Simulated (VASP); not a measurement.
# Elastic moduli, sound velocities and anisotropy of dense polycrystalline diamond from single-crystal constants

## Problem

Polycrystalline diamond serves in acoustic devices, windows and wear parts. Their designers need the stiffness and sound velocities of an aggregate, whereas a calculation for one unit cell gives the constants of a single crystal. Consider a dense aggregate of diamond grains (space group Fd-3m) with random orientations and no pores or binder.

| quantity | symbol | value | unit | origin |
| --- | --- | --- | --- | --- |
| elastic constant C₁₁, ions relaxed, 0 K | $C_{11}$ | 1103 | GPa | computed [1] |
| elastic constant C₁₂, ions relaxed, 0 K | $C_{12}$ | 118.3 | GPa | computed [1] |
| elastic constant C₄₄, ions relaxed, 0 K | $C_{44}$ | 585.2 | GPa | computed [1] |
| mean atomic mass | $\bar M$ | 12.011 | u | tabulated atomic mass (natural abundance) |
| volume an atom | $V_a$ | 5.6546 | Å³ | computed [1] |
| computed cubic lattice constant | $a$ | 3.5631 | Å | computed [1] |

[1] Computed: VASP 6.6.1, plane waves and PAW, Kohn-Sham DFT, r2SCAN.

Constants: $u$ = 1.6605×10⁻²⁷ kg.

The elastic constants are static values: the nuclei have neither zero-point nor thermal motion. They include the relative shift of the two sublattices under shear. The volume in the elastic run differs negligibly from $V_a$.

The runs behind the computed values (settings):

| task | program | k mesh | cutoff | occupations | volume an atom (Å³) |
| --- | --- | --- | --- | --- | --- |
| elastic | VASP | 9×9×9 | 560 eV | gaussian 0.05 eV | 5.6550 |

1. Is the crystal mechanically stable?
2. Between which bounds do the bulk and shear moduli of the aggregate lie, and how anisotropic are its grains?
3. What are Young's modulus, Poisson's ratio and the two sound velocities?
4. How do the moduli compare with measurement, and which input limits their accuracy?

## Stability against every small strain

For small strains the elastic energy per unit volume is

$$u=\tfrac12\sum_{ij}C_{ij}\varepsilon_i\varepsilon_j .$$

Stability requires $u>0$ for every strain, so all eigenvalues of the matrix $C$ must be positive. In a cubic crystal they are $C_{11}+2C_{12}$ (once), $C_{11}-C_{12}$ (twice) and $C_{44}$ (three times). The first is three times the bulk modulus and is positive because both constants are. The second is

$$C_{11}-C_{12}=1103-118.3=984.7\ \text{GPa},$$

and $C_{44}=585.2$ GPa is positive as well. Diamond is therefore mechanically stable. This does not make it the phase of lowest free energy: at ordinary pressure that is graphite, and diamond persists because the barrier to conversion is high.

## Bounds for the aggregate

Under hydrostatic pressure a cubic grain shrinks equally in all directions, whatever its orientation. Uniform strain and uniform stress then hold together, and the bulk modulus of the aggregate is that of the crystal:

$$K=\frac{C_{11}+2C_{12}}{3}=\frac{1103+2\times118.3}{3}=446.5\ \text{GPa}.$$

Shear is different. Of the five independent shears of a cubic crystal, two have the modulus $(C_{11}-C_{12})/2$ and three have $C_{44}$. Random orientation gives all five equal weight.

Voigt's approximation imposes the same strain on all grains. It averages the moduli and, by the minimum principle for the elastic energy, gives an upper bound:

$$G_V=\frac{C_{11}-C_{12}+3C_{44}}{5}=\frac{984.7+3\times585.2}{5}=548.1\ \text{GPa}.$$

Reuss's approximation imposes the same stress. It averages the inverse moduli and gives a lower bound:

$$\frac1{G_R}=\frac15\left(\frac{4}{C_{11}-C_{12}}+\frac{3}{C_{44}}\right),$$

$$G_R=\frac{5(C_{11}-C_{12})C_{44}}{4C_{44}+3(C_{11}-C_{12})}=\frac{5\times984.7\times585.2}{4\times585.2+3\times984.7}=544.2\ \text{GPa}.$$

Hill's value is the mean of the bounds, a convention rather than a further theorem:

$$G=\frac{548.1+544.2}{2}=546.2\ \text{GPa}.$$

## Anisotropy

The universal anisotropy index vanishes for an isotropic crystal. With $K_V=K_R$ it is

$$A^U=5\frac{G_V}{G_R}+\frac{K_V}{K_R}-6=5\times\frac{548.1}{544.2}+1-6=0.036 .$$

The grains are nearly isotropic by this measure, although $C_{44}/(C_{11}-C_{12})=0.594$ differs visibly from the isotropic value of one half. The reason appears when the two shear moduli are called $\mu_1=(C_{11}-C_{12})/2$ and $\mu_2=C_{44}$. The expressions for $G_V$ and $G_R$ then give

$$A^U=\frac65\,\frac{(\mu_2-\mu_1)^2}{\mu_1\mu_2},$$

so the index is quadratic in the difference between them. Its small value means that the bounds for random grains lie close together, not that a grain is equally stiff in every direction. In GPa, $\mu_1$ is 984.7 / 2 = 492.4 and $\mu_2$ is 585.2, and their ratio is 585.2 / 492.4 = 1.19.

## Response to a pull

The aggregate is isotropic on scales much larger than a grain. A uniaxial stress $\sigma$ produces the axial strain $\sigma/9K+\sigma/3G$ and the lateral strain $\sigma/9K-\sigma/6G$. Hence

$$E=\frac{9KG}{3K+G}=\frac{9\times446.5\times546.2}{3\times446.5+546.2}=1164\ \text{GPa},$$

$$\nu=\frac{3K-2G}{2(3K+G)}=\frac{3\times446.5-2\times546.2}{2\,(3\times446.5+546.2)}=0.0655 .$$

Poisson's ratio is small because diamond resists shear even more strongly than compression, so a stretched bar hardly narrows.

## Sound waves

The density follows from the mass and volume of an atom, with $1\ \text{Å}^3=10^{-30}\ \text{m}^3$:

$$\rho=\frac{\bar M u}{V_a}=\frac{12.011\times1.6605\times10^{-27}\ \text{kg}}{5.6546\times10^{-30}\ \text{m}^3}=3527\ \text{kg/m}^3,$$

where $u$ now denotes the atomic mass unit. For wavelengths much longer than the grains, the wave equation gives $\rho v^2$ equal to $K+4G/3$ for longitudinal and $G$ for transverse waves. With $1\ \text{GPa}=10^9\ \text{Pa}$,

$$v_l=\sqrt{\frac{(446.5+4\times546.2/3)\times10^9}{3527}}=18250\ \text{m/s},$$

$$v_t=\sqrt{\frac{546.2\times10^9}{3527}}=12440\ \text{m/s}.$$

## Comparison with measured diamond

| quantity | model | reference value | unit | model less reference |
| --- | --- | --- | --- | --- |
| bulk modulus, against measurement (bulk modulus of diamond, quoted experimental value) | 446.5 | 443 (a) | GPa | +3.5 (+0.8 %) |
| shear modulus, against measurement (Hill average from measured Cij) | 546.2 | 532.6 (b) | GPa | +14 (+2.6 %) |
| computed lattice constant, against measurement (for the size of the functional's volume error) | 3.5631 | 3.5669 (c) | Å | −0.0038 (−0.1 %) |

(a) Measured: "Strain broadening of the 1042-nm zero-phonon line of the NV- center in diamond: a promising spectroscopic tool for defect tomography" (2017, arXiv:1701.05631); passing remark in the paper's DFT part; literature experimental value with no source or temperature given.

(b) Measured: "Elastic and mechanical softening in boron-doped diamond" (2017, PubMed Central 5324052); GHz-ultrasonic interferometry; natural type Ia single crystal; literature value for type Ia diamond; Hill average derived from measured Cij; stated uncertainty 0.094 %.

(c) Measured: "Fermi level pinning by defects can explain the large reported carbon 1s binding energy variations in diamond" (2019, arXiv:1902.02958); literature value used as input for the calculation cells; temperature not stated.

The bulk modulus lies 0.8 % above the quoted experimental value. That value comes without source or temperature, so so small a difference cannot be assigned to a cause.

The shear modulus is 2.6 % too high, far outside the stated uncertainty of the ultrasonic measurement on a natural type Ia crystal. The averaging is not to blame: the reference is itself a Hill average of single-crystal constants. The comparison therefore tests the computed constants, not the model of the aggregate.

The lattice constant shows how much of the excess can come from volume. The computed cell is 0.1 % too short, or about 0.3 % too small in volume. Both $a$ and $V_a$ come from a separate relaxation, which the table of settings leaves out. The cell of the elastic run keeps a slight residual pressure, small against each of the elastic constants. This difference combines the functional's error with the zero-point expansion that a static calculation leaves out. Moduli of hard solids fall by roughly 2 to 4 % when the volume grows by 1 %, so the volume raises $G$ by about 1 % at most, out of the 2.6 %. The larger part must arise at fixed volume. Two causes can act there: the functional's error in the stiffness against shear, and the direct dependence of the zero-point energy on strain, which static constants leave out. This comparison does not separate them. Heat adds little at room temperature, which is far below diamond's Debye temperature.

For a real part, pores, binder and weak grain boundaries can lower the moduli by more than these errors. Strong preferred orientation can also shift them by more, and in either direction. The limit is a part whose grains all point the same way. For a pull along a cube edge, Young's modulus is $3K(C_{11}-C_{12})/(C_{11}+C_{12})$. The denominator is 1103 + 118.3 = 1221.3, and the modulus in GPa is 3 × 446.5 × 984.7 / 1221.3 = 1080. For a pull along a body diagonal, $C_{44}$ takes the place of $G$ in the formula for $E$, which gives 9 × 446.5 × 585.2 / (3 × 446.5 + 585.2) = 1222. Relative to random grains these are 1080 / 1164 = 0.93 and 1222 / 1164 = 1.05. Poisson's ratio reacts more strongly: for the pull along a cube edge it is $C_{12}/(C_{11}+C_{12})$, or 118.3 / 1221.3 = 0.097, instead of 0.0655. The results for the aggregate therefore need grains that are oriented at random, or nearly so.

## The input that limits the accuracy

If all three elastic constants carry the same relative doubt, the limiting input for $G$, $v_t$ and $\nu$ is $C_{44}$, and for $K$ it is $C_{11}$. From Voigt's formula, $\partial G_V/\partial C_{44}=3/5$. A doubt of 3 % in $C_{44}$, usual for this level of calculation, shifts $G$ by about 2 % and $v_t$, which varies as $\sqrt G$, by about 1 %.

Poisson's ratio is the most delicate result, because $3K$ and $2G$ largely cancel in its numerator. At fixed $K$,

$$\frac{\partial\nu}{\partial\ln G}=-\frac{9KG}{2(3K+G)^2}\approx-0.3,$$

so the same 2 % in $G$ changes $\nu$ by about 0.006, nearly a tenth of its value.

Wall times in the study that this comes from, which may hold more runs than are used here (VASP, r2SCAN, C, 2 atoms, k-mesh 9×9×9), all on 2 MPI ranks of Intel Xeon Platinum 8259CL at 2.50GHz (Skylake/Cascade Lake), shared host:

| run | cutoff | wall time |
| --- | --- | --- |
| cell relaxation | 520 eV | 17 s |
| finite displacements and strains | 560 eV | 5 min |

[Starting structures of one or more of these runs were taken from the Crystallography Open Database.]
